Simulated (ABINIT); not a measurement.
**Beyond one shot: ZnSe (Stilleite)**

Wanted: G0W0 and self-consistent gaps of ZnSe (Stilleite), with the cost of the cycles.

Program: ABINIT 10.8.3. Level of theory: LDA and many-body steps on it, plane waves. Results are calculated unless marked as measured.

**Experimental background.**

- Gap 2.695 ± 0.003 eV: excitonic gap from free-exciton PL, not corrected for exciton binding; photoluminescence; 300 K; bulk crystal (Bridgman-grown crystal, polished and etched) (“Alloy Disordering Effects on the Thermal Conductivity and Energy Gap Temperature Dependence of Cd1−xZnxSe Ternary Crystals Grown by the Bridgman Method”, 2023, pmc:10253836).

## (1) The structure

The structure is cubic, space group F-43m (No. 216). The conventional cell has a = 5.668 Å, b = 5.668 Å, c = 5.668 Å, α = 90.00°, β = 90.00°, γ = 90.00°. Zn has 4 Se at 2.45 Å nearest. Se has 4 Zn at 2.45 Å nearest. Farther neighbours and most contacts between anions are not listed.

Structure file:

```cif
data_structure
_symmetry_space_group_name_H-M 'F-43m'
_symmetry_Int_Tables_number 216
_cell_length_a 5.6676
_cell_length_b 5.6676
_cell_length_c 5.6676
_cell_angle_alpha 90.000
_cell_angle_beta 90.000
_cell_angle_gamma 90.000
_cell_volume 182.05
loop_
_atom_site_label
_atom_site_type_symbol
_atom_site_symmetry_multiplicity
_atom_site_Wyckoff_symbol
_atom_site_fract_x
_atom_site_fract_y
_atom_site_fract_z
_atom_site_occupancy
Zn1 Zn 4 a 0.00000 0.00000 0.00000 1
Se1 Se 4 d 0.25000 0.25000 0.75000 1
```

The cell and positions come from the Crystallography Open Database and are kept as given unless a step says otherwise.

## (2) Empty states on the mesh, 4×4×4 mesh, 167 bands

This step: ABINIT 10.8.3; DFT, LDA, plane waves, norm-conserving pseudopotentials.

The sums over transitions need many empty states on a uniform mesh; this step solves for them.

run.abi reads:

```
acell 3*1.0 Angstrom
rprim 
  -0.000000000000 2.833800000000 2.833800000000
  2.833800000000 -0.000000000000 2.833800000000
  2.833800000000 2.833800000000 0.000000000000
ntypat 2
znucl 30 34
natom 2
typat 1 2
xred 
  0.000000000000 0.000000000000 0.000000000000
  0.250000000000 0.250000000000 0.250000000000
pp_dirpath "pseudos"
pseudos "Zn.upf, Se.upf"
ecut 48
ngkpt 4 4 4
nshiftk 1
shiftk 0 0 0
kptopt 1
chksymbreak 0
irdden 1
istwfk *1
nband 167
prtvol 0
optdriver 6
gwr_task "HDIAGO"
paral_kgb 0
occopt 1
indata_prefix "in"
outdata_prefix "out"
tmpdata_prefix "tmp"
```

On the command line:

```bash
OMP_NUM_THREADS=1 mpirun -n 4 abinit run.abi > log
```

What it wrote:

```text
.Version 10.8.3 of ABINIT. v10.8.2 released Aug 2026.

 Symmetries : space group F-4 3 m (#216); Bravais cF (face-center cubic)
[... echo of the input left out ...]
== DATASET  1 ==================================================================
-   mpi_nproc: 4, omp_nthreads: 1 (-1 if OMP is not activated)

--- !DatasetInfo
iteration_state: {dtset: 1, }
dimensions: {natom: 2, nkpt: 8, mband: 167, nsppol: 1, nspinor: 1, nspden: 1, mpw: 4910, }
cutoff_energies: {ecut:  48.0, pawecutdg:  -1.0, }
[...]
Direct band gap semiconductor
 Fundamental gap:     1.028 (eV)
   VBM:     3.802 (eV) at k: [ 0.0000E+00,  0.0000E+00,  0.0000E+00]
   CBM:     4.829 (eV) at k: [ 0.0000E+00,  0.0000E+00,  0.0000E+00]
 Direct gap:         1.028 (eV) at k: [ 0.0000E+00,  0.0000E+00,  0.0000E+00]

== END DATASET(S) ==============================================================
================================================================================

 -outvars: echo values of variables after computation  --------
           etotal      0.0000000000E+00
            nband         167
             nkpt           8
          spgroup         216
 [... the other variables as echoed above ...]

 Calculation completed.
```

It took 2.8 min on 4 MPI ranks of Arm Neoverse V1, shared host; peak memory 5.3 GiB; 11 min of CPU time.

This step gave:

| Quantity | Value |
| --- | --- |
| gap | 1.028 eV |
| k of the valence top | 0, 0, 0 |
| k of the conduction bottom | 0, 0, 0 |
| least direct gap | 1.028 eV |
| k points computed | 8 |
| lowest point of the top converged band, above the valence top | 110.1673 eV |

On this mesh the gap is 1.028 eV.

The density comes from a self-consistent run that is not shown.

## (3) Screening, 4×4×4 mesh, 159 bands, screening to 179.6 eV

The RPA dielectric matrix is built and inverted for each q.

This step: RPA screening on LDA, plane waves, norm-conserving pseudopotentials.

run.abi, as its differences from that of step 2:

```diff
@@ -20,10 +20,11 @@
 chksymbreak 0
-irdden 1
 istwfk *1
-nband 167
-prtvol 0
-optdriver 6
-gwr_task "HDIAGO"
-paral_kgb 0
 occopt 1
+irdwfk 1
+optdriver 3
+nband 159
+ecuteps 6.6
+inclvkb 2
+awtr 1
+symchi 1
 indata_prefix "in"
```

What it wrote:

```text
.Version 10.8.3 of ABINIT. v10.8.2 released Aug 2026.

 Symmetries : space group F-4 3 m (#216); Bravais cF (face-center cubic)
[... echo of the input left out ...]
== DATASET  1 ==================================================================
-   mpi_nproc: 4, omp_nthreads: 1 (-1 if OMP is not activated)

--- !DatasetInfo
iteration_state: {dtset: 1, }
dimensions: {natom: 2, nkpt: 8, mband: 159, nsppol: 1, nspinor: 1, nspden: 1, mpw: 4910, }
cutoff_energies: {ecut:  48.0, pawecutdg:  -1.0, }
electrons: {nelect:   4.40000000E+01, charge:   0.00000000E+00, occopt:   1.00000000E+00, tsmear:   1.00000000E-02, }

 SCREENING: Calculation of the susceptibility and dielectric matrices

 Based on a program developped by R.W. Godby, V. Olevano, G. Onida, and L. Reining.
 Incorporated in ABINIT by V. Olevano, G.-M. Rignanese, and M. Torrent.
.Using double precision arithmetic ; gwpc =  8

[... cell and pseudopotentials left out ...]
--------------------------------------------------------------------------------

 ==== K-mesh for the wavefunctions ====
 Number of points in the irreducible wedge :     8
[... list of points left out ...]
 Together with 24 symmetry operations and time-reversal symmetry
 yields    64 points in the full Brillouin Zone.

 ==== Q-mesh for the screening function ====
 Number of points in the irreducible wedge :     8
[... list of points left out ...]
 Together with 24 symmetry operations and time-reversal symmetry
 yields    64 points in the full Brillouin Zone.

 setmesh: FFT mesh size selected  =    32x   32x   32
          total number of points  =        32768

 vcoul_init : cutoff-mode = AUXILIARY_FUNCTION
 q-points for optical limit:   1
     1)      0.000010    0.000020    0.000030

- screening: taking advantage of time-reversal symmetry
- Maximum band index for partially occupied states nbvw = 22
- Remaining bands to be divided among processors   nbcw = 137
- Number of bands treated by each node ~34

 Number of electrons calculated from density =   44.0000; Expected =   44.0000
 average of density, n =  0.143258
 r_s =    1.1856
 omega_plasma =   36.5103 [eV]

 calculating chi0 at frequencies [eV] :
  1    0.000000E+00    0.000000E+00
  2    0.000000E+00    3.651025E+01

--------------------------------------------------------------------------------
  q-point number  1        q = ( 0.000000, 0.000000, 0.000000) [r.l.u.]
--------------------------------------------------------------------------------
[... chi0 elements left out ...]
 For q-point:  0.000010 0.000020 0.000030
  dielectric constant =  19.5594
  dielectric constant without local fields =  20.6533

  Average fulfillment of the sum rule on Im[epsilon] for q-point    1 :     44.93  [%]
[... wings left out ...]
  q-point number  2        q = ( 0.250000, 0.000000, 0.000000) [r.l.u.]
--------------------------------------------------------------------------------
[... chi0 elements left out ...]
  Average fulfillment of the sum rule on Im[epsilon] for q-point    2 :     52.28  [%]

 [... 6 further q-points ...]
```

Wall time 89 s (4 MPI ranks); peak memory 1.4 GiB.

This step gave:

| Quantity | Value |
| --- | --- |
| ε∞ with local fields, on this mesh, along the program's q direction | 19.56 |
| the same without local fields | 20.65 |
| plasma frequency | 36.51 eV |
| plane waves in the screening matrix | 259 |

Local fields lower ε∞ by 5 %. On a Γ-centred mesh this coarse the value itself is usually too large, while a short band sum pulls it down.

## (4) G0W0

The self-energy is evaluated for the states that the input lists, and the levels follow from it, in one-shot runs by the linearised quasiparticle equation.

This step: G0W0 on LDA, plane waves, norm-conserving pseudopotentials.

run.abi, as its differences from that of step 3:

```diff
@@ -23,8 +23,19 @@
 irdwfk 1
-optdriver 3
+optdriver 4
 nband 159
+gwcalctyp 0
+ecutsigx 48
+symsigma 1
+nkptgw 3
+kptgw 
+  0.0000000000 0.0000000000 0.0000000000
+  0.5000000000 0.0000000000 0.0000000000
+  0.5000000000 0.5000000000 0.0000000000
+bdgw 
+  20 26
+  21 25
+  21 24
 ecuteps 6.6
-inclvkb 2
-awtr 1
-symchi 1
+irdscr 1
+ppmodel 1
 indata_prefix "in"
```

What it wrote:

```text
.Version 10.8.3 of ABINIT. v10.8.2 released Aug 2026.

 Symmetries : space group F-4 3 m (#216); Bravais cF (face-center cubic)
[... echo of the input left out ...]
== DATASET  1 ==================================================================
-   mpi_nproc: 4, omp_nthreads: 1 (-1 if OMP is not activated)

--- !DatasetInfo
iteration_state: {dtset: 1, }
dimensions: {natom: 2, nkpt: 8, mband: 159, nsppol: 1, nspinor: 1, nspden: 1, mpw: 4910, }
cutoff_energies: {ecut:  48.0, pawecutdg:  -1.0, }
electrons: {nelect:   4.40000000E+01, charge:   0.00000000E+00, occopt:   1.00000000E+00, tsmear:   1.00000000E-02, }

 SIGMA: Calculation of the GW corrections

 Based on a program developped by R.W. Godby, V. Olevano, G. Onida, and L. Reining.
 Incorporated in ABINIT by V. Olevano, G.-M. Rignanese, and M. Torrent.
.Using double precision arithmetic ; gwpc =  8

[... cell and pseudopotentials left out ...]
--------------------------------------------------------------------------------

 ==== K-mesh for the wavefunctions ====
 Number of points in the irreducible wedge :     8
[... list of points left out ...]
 Together with 24 symmetry operations and time-reversal symmetry
 yields    64 points in the full Brillouin Zone.

 ==== Q-mesh for screening function ====
 Number of points in the irreducible wedge :     8
[... list of points left out ...]
 Together with 24 symmetry operations and time-reversal symmetry
 yields    64 points in the full Brillouin Zone.

 vcoul_init : cutoff-mode = AUXILIARY_FUNCTION
 q-points for optical limit:   1
     1)      0.000010    0.000020    0.000030
 setmesh: FFT mesh size selected  =    48x   48x   48
          total number of points  =       110592

 Number of electrons calculated from density =   44.0000; Expected =   44.0000
 average of density, n =  0.143258
 r_s =    1.1856
 omega_plasma =   36.5103 [eV]

 === KS Band Gaps ===
  >>>> For spin  1
   Minimum direct gap =   1.0276 [eV], located at k-point      :   0.0000  0.0000  0.0000
   Fundamental gap    =   1.0276 [eV], Top of valence bands at :   0.0000  0.0000  0.0000
                                       Bottom of conduction at :   0.0000  0.0000  0.0000
 SIGMA fundamental parameters:
 PLASMON POLE MODEL  1
 number of plane-waves for SigmaX                 4909
 number of plane-waves for SigmaC and W            259
 number of plane-waves for wavefunctions          4909
 number of bands                                   159
 number of independent spin polarizations            1
 number of spinorial components                      1
 number of k-points in IBZ                           8
 number of q-points in IBZ                           8
 number of symmetry operations                      24
 number of k-points in BZ                           64
 number of q-points in BZ                           64
 number of frequencies for dSigma/dE                 9
 frequency step for dSigma/dE [eV]                0.25
 number of omega for Sigma on real axis              0
 max omega for Sigma on real axis  [eV]           0.00
 zcut for avoiding poles [eV]                     0.10

 EPSILON^-1 parameters (SCR file):
 dimension of the eps^-1 matrix on file            259
 dimension of the eps^-1 matrix used               259
 number of plane-waves for wavefunctions          4909
 number of bands                                   159
 number of q-points in IBZ                           8
 number of frequencies                               2
 number of real frequencies                          1
 number of imag frequencies                          1

 matrix elements of self-energy operator (all in [eV])

 Perturbative Calculation

--- !SelfEnergy_ee
iteration_state: {dtset: 1, }
kpoint     : [   0.000,    0.000,    0.000, ]
spin       : 1
KS_gap     :    1.028
QP_gap     :    1.990
Delta_QP_KS:    0.962
data: !SigmaeeData |
     Band     E0 <VxcDFT>   SigX SigC(E0)      Z dSigC/dE  Sig(E)    E-E0       E
       20   3.802 -17.355 -19.743   1.921   0.799  -0.252 -17.728  -0.374   3.428
       21   3.802 -17.355 -19.743   1.921   0.799  -0.252 -17.728  -0.374   3.428
       22   3.802 -17.355 -19.743   1.921   0.799  -0.252 -17.728  -0.374   3.428
       23   4.829 -13.539  -8.957  -3.859   0.815  -0.227 -12.950   0.589   5.418
       24   9.519 -11.485  -6.276  -4.500   0.812  -0.231 -10.910   0.575  10.094
       25   9.519 -11.485  -6.276  -4.500   0.812  -0.231 -10.910   0.575  10.094
[...]
--- !SelfEnergy_ee
iteration_state: {dtset: 1, }
kpoint     : [   0.500,    0.000,    0.000, ]
spin       : 1
KS_gap     :    3.225
QP_gap     :    4.242
Delta_QP_KS:    1.018
data: !SigmaeeData |
     Band     E0 <VxcDFT>   SigX SigC(E0)      Z dSigC/dE  Sig(E)    E-E0       E
[...]
--- !SelfEnergy_ee
iteration_state: {dtset: 1, }
kpoint     : [   0.500,    0.500,    0.000, ]
spin       : 1
KS_gap     :    5.014
QP_gap     :    5.879
Delta_QP_KS:    0.865
data: !SigmaeeData |
     Band     E0 <VxcDFT>   SigX SigC(E0)      Z dSigC/dE  Sig(E)    E-E0       E
[...]
22   1.602 -14.260 -17.160   2.188   0.793  -0.261 -14.825  -0.565   1.038
       23   6.616 -10.365  -6.191  -3.810   0.824  -0.214 -10.064   0.301   6.917
       24   7.127 -12.503  -7.916  -3.978   0.815  -0.227 -12.006   0.497   7.623

== END DATASET(S) ==============================================================
================================================================================

 -outvars: echo values of variables after computation  --------
           etotal      0.0000000000E+00
            nband         159
             nkpt           8
          spgroup         216
 [... the other variables as echoed above ...]

 Calculation completed.
```

The job ended after 28 s (4 MPI ranks; peak memory 1.2 GiB).

Numbers from this step:

```yaml
g0w0_gap_on_the_points_computed: 1.990 eV
starting_gap_on_the_mesh: 1.028 eV
k_of_the_valence_top: 0, 0, 0
k_of_the_conduction_bottom: 0, 0, 0
z_at_the_valence_top: 0.799
z_at_the_conduction_bottom: 0.815
least_direct_g0w0_gap_on_the_computed_points: 1.990 eV
```

The gap on the mesh goes from 1.03 eV to 1.99 eV, a correction of +0.96 eV.

## (5) evGW0, cycle 1

This step: evGW0 on LDA, plane waves, norm-conserving pseudopotentials.

run.abi, as its differences from that of step 4:

```diff
@@ -25,14 +25,24 @@
 nband 159
-gwcalctyp 0
+gwcalctyp 10
 ecutsigx 48
 symsigma 1
-nkptgw 3
+nkptgw 8
 kptgw 
   0.0000000000 0.0000000000 0.0000000000
+  0.2500000000 0.0000000000 0.0000000000
   0.5000000000 0.0000000000 0.0000000000
+  0.2500000000 0.2500000000 0.0000000000
+  0.5000000000 0.2500000000 0.0000000000
+  -0.2500000000 0.2500000000 0.0000000000
   0.5000000000 0.5000000000 0.0000000000
+  -0.2500000000 0.5000000000 0.2500000000
 bdgw 
-  20 26
-  21 25
-  21 24
+  15 32
+  15 32
+  15 32
+  15 32
+  15 32
+  15 32
+  15 32
+  15 32
 ecuteps 6.6
```

What it wrote:

```text
.Version 10.8.3 of ABINIT. v10.8.2 released Aug 2026.

 Symmetries : space group F-4 3 m (#216); Bravais cF (face-center cubic)
[... echo of the input left out ...]
== DATASET  1 ==================================================================
-   mpi_nproc: 4, omp_nthreads: 1 (-1 if OMP is not activated)

--- !DatasetInfo
iteration_state: {dtset: 1, }
dimensions: {natom: 2, nkpt: 8, mband: 159, nsppol: 1, nspinor: 1, nspden: 1, mpw: 4910, }
cutoff_energies: {ecut:  48.0, pawecutdg:  -1.0, }
electrons: {nelect:   4.40000000E+01, charge:   0.00000000E+00, occopt:   1.00000000E+00, tsmear:   1.00000000E-02, }

 SIGMA: Calculation of the GW corrections

 Based on a program developped by R.W. Godby, V. Olevano, G. Onida, and L. Reining.
 Incorporated in ABINIT by V. Olevano, G.-M. Rignanese, and M. Torrent.
.Using double precision arithmetic ; gwpc =  8

[... cell and pseudopotentials left out ...]
--------------------------------------------------------------------------------

 ==== K-mesh for the wavefunctions ====
 Number of points in the irreducible wedge :     8
[... list of points left out ...]
 Together with 24 symmetry operations and time-reversal symmetry
 yields    64 points in the full Brillouin Zone.

 ==== Q-mesh for screening function ====
 Number of points in the irreducible wedge :     8
[... list of points left out ...]
 Together with 24 symmetry operations and time-reversal symmetry
 yields    64 points in the full Brillouin Zone.

 vcoul_init : cutoff-mode = AUXILIARY_FUNCTION
 q-points for optical limit:   1
     1)      0.000010    0.000020    0.000030
 setmesh: FFT mesh size selected  =    48x   48x   48
          total number of points  =       110592

 Number of electrons calculated from density =   44.0000; Expected =   44.0000
[...]
spin       : 1
KS_gap     :    5.014
QP_gap     :    5.879
Delta_QP_KS:    0.865
data: !SigmaeeData |
     Band     E_DFT   <VxcDFT>   E(N-1)  <Hhartree>   SigX  SigC[E(N-1)]    Z     dSigC/dE  Sig[E(N)]  DeltaE  E(N)_pert E(N)_diago
[...]
--- !SelfEnergy_ee
iteration_state: {dtset: 1, }
kpoint     : [  -0.250,    0.500,    0.250, ]
spin       : 1
KS_gap     :    8.043
QP_gap     :    9.030
Delta_QP_KS:    0.988
data: !SigmaeeData |
     Band     E_DFT   <VxcDFT>   E(N-1)  <Hhartree>   SigX  SigC[E(N-1)]    Z     dSigC/dE  Sig[E(N)]  DeltaE  E(N)_pert E(N)_diago
[...]
31    21.419    -9.545    21.419    30.964    -3.157    -5.986     0.761    -0.314    -9.239     0.306    21.725    21.821
       32    22.988    -9.359    22.988    32.347    -2.709    -6.305     0.750    -0.334    -9.100     0.258    23.246    23.332

 New Fermi energy :        1.632757E-01 Ha ,    4.442959E+00 eV

 === QP Band Gaps ===
  >>>> For spin  1
   Minimum direct gap =   2.2176 [eV], located at k-point      :   0.0000  0.0000  0.0000
   Fundamental gap    =   2.2176 [eV], Top of valence bands at :   0.0000  0.0000  0.0000
                                       Bottom of conduction at :   0.0000  0.0000  0.0000

 writing QP data on file : out_QPS

 Convergence of QP corrections
 >>>>> For spin  1 <<<<<
.  kptgw no:  1; Maximum DeltaE = (   0.000   0.000) for band index:  5
.  kptgw no:  2; Maximum DeltaE = (   0.589  -0.000) for band index:  5
.  kptgw no:  3; Maximum DeltaE = (  -0.417   0.000) for band index:  4
[...]
.  kptgw no:  7; Maximum DeltaE = (  -0.455   0.000) for band index:  4
.  kptgw no:  8; Maximum DeltaE = (  -0.565   0.000) for band index:  3

== END DATASET(S) ==============================================================
================================================================================

 -outvars: echo values of variables after computation  --------
           etotal      0.0000000000E+00
            nband         159
             nkpt           8
          spgroup         216
 [... the other variables as echoed above ...]

 Calculation completed.
```

The job ended after 6.7 min (4 MPI ranks; peak memory 2 GiB).

Numbers from this step:

```
quasiparticle gap on the mesh                         : 2.218 eV
gap of the density functional on the mesh             : 1.028 eV
k of the valence top                                  : 0, 0, 0
k of the conduction bottom                            : 0, 0, 0
Z at the valence top                                  : 0.799
Z at the conduction bottom                            : 0.815
least direct quasiparticle gap on the computed points : 2.218 eV
```

Against G0W0 in ABINIT (4×4×4 mesh, 159 bands, screening to 179.6 eV, Godby-Needs plasmon pole), the gap moves by +0.228 eV. This first cycle still uses the starting levels; it takes the full correction, at all points of the mesh, and its linearised value is 1.990 eV.

[end of part 1 of 3]

[Paths, hosts, dates, memory and timing lines, banners, echoed tables and standing remarks are left out of the program output.]

[Logs are printed without paths, hosts, clocks, repeated set-up lines and the standing remarks that a program may print on its own settings, such as how far it seeks lower states.]

[Runs of the session that timed out or met a known fault of the program may be left out.]

[Hosts, paths, dates, database ids (printed as entryN), source tags and the programs' standing remarks are cut or masked in the printed files.]

[G0W0 gaps are taken among the corrected bands and points alone; a level outside them can change the order at an edge.]

[Where the unnamed code stands beside ABINIT at settings called matched, ABINIT's density can come from a denser mesh and the files from another edition; pairs whose starting gaps differed by over 0.03 eV were left out, so agreement reads better than it is.]
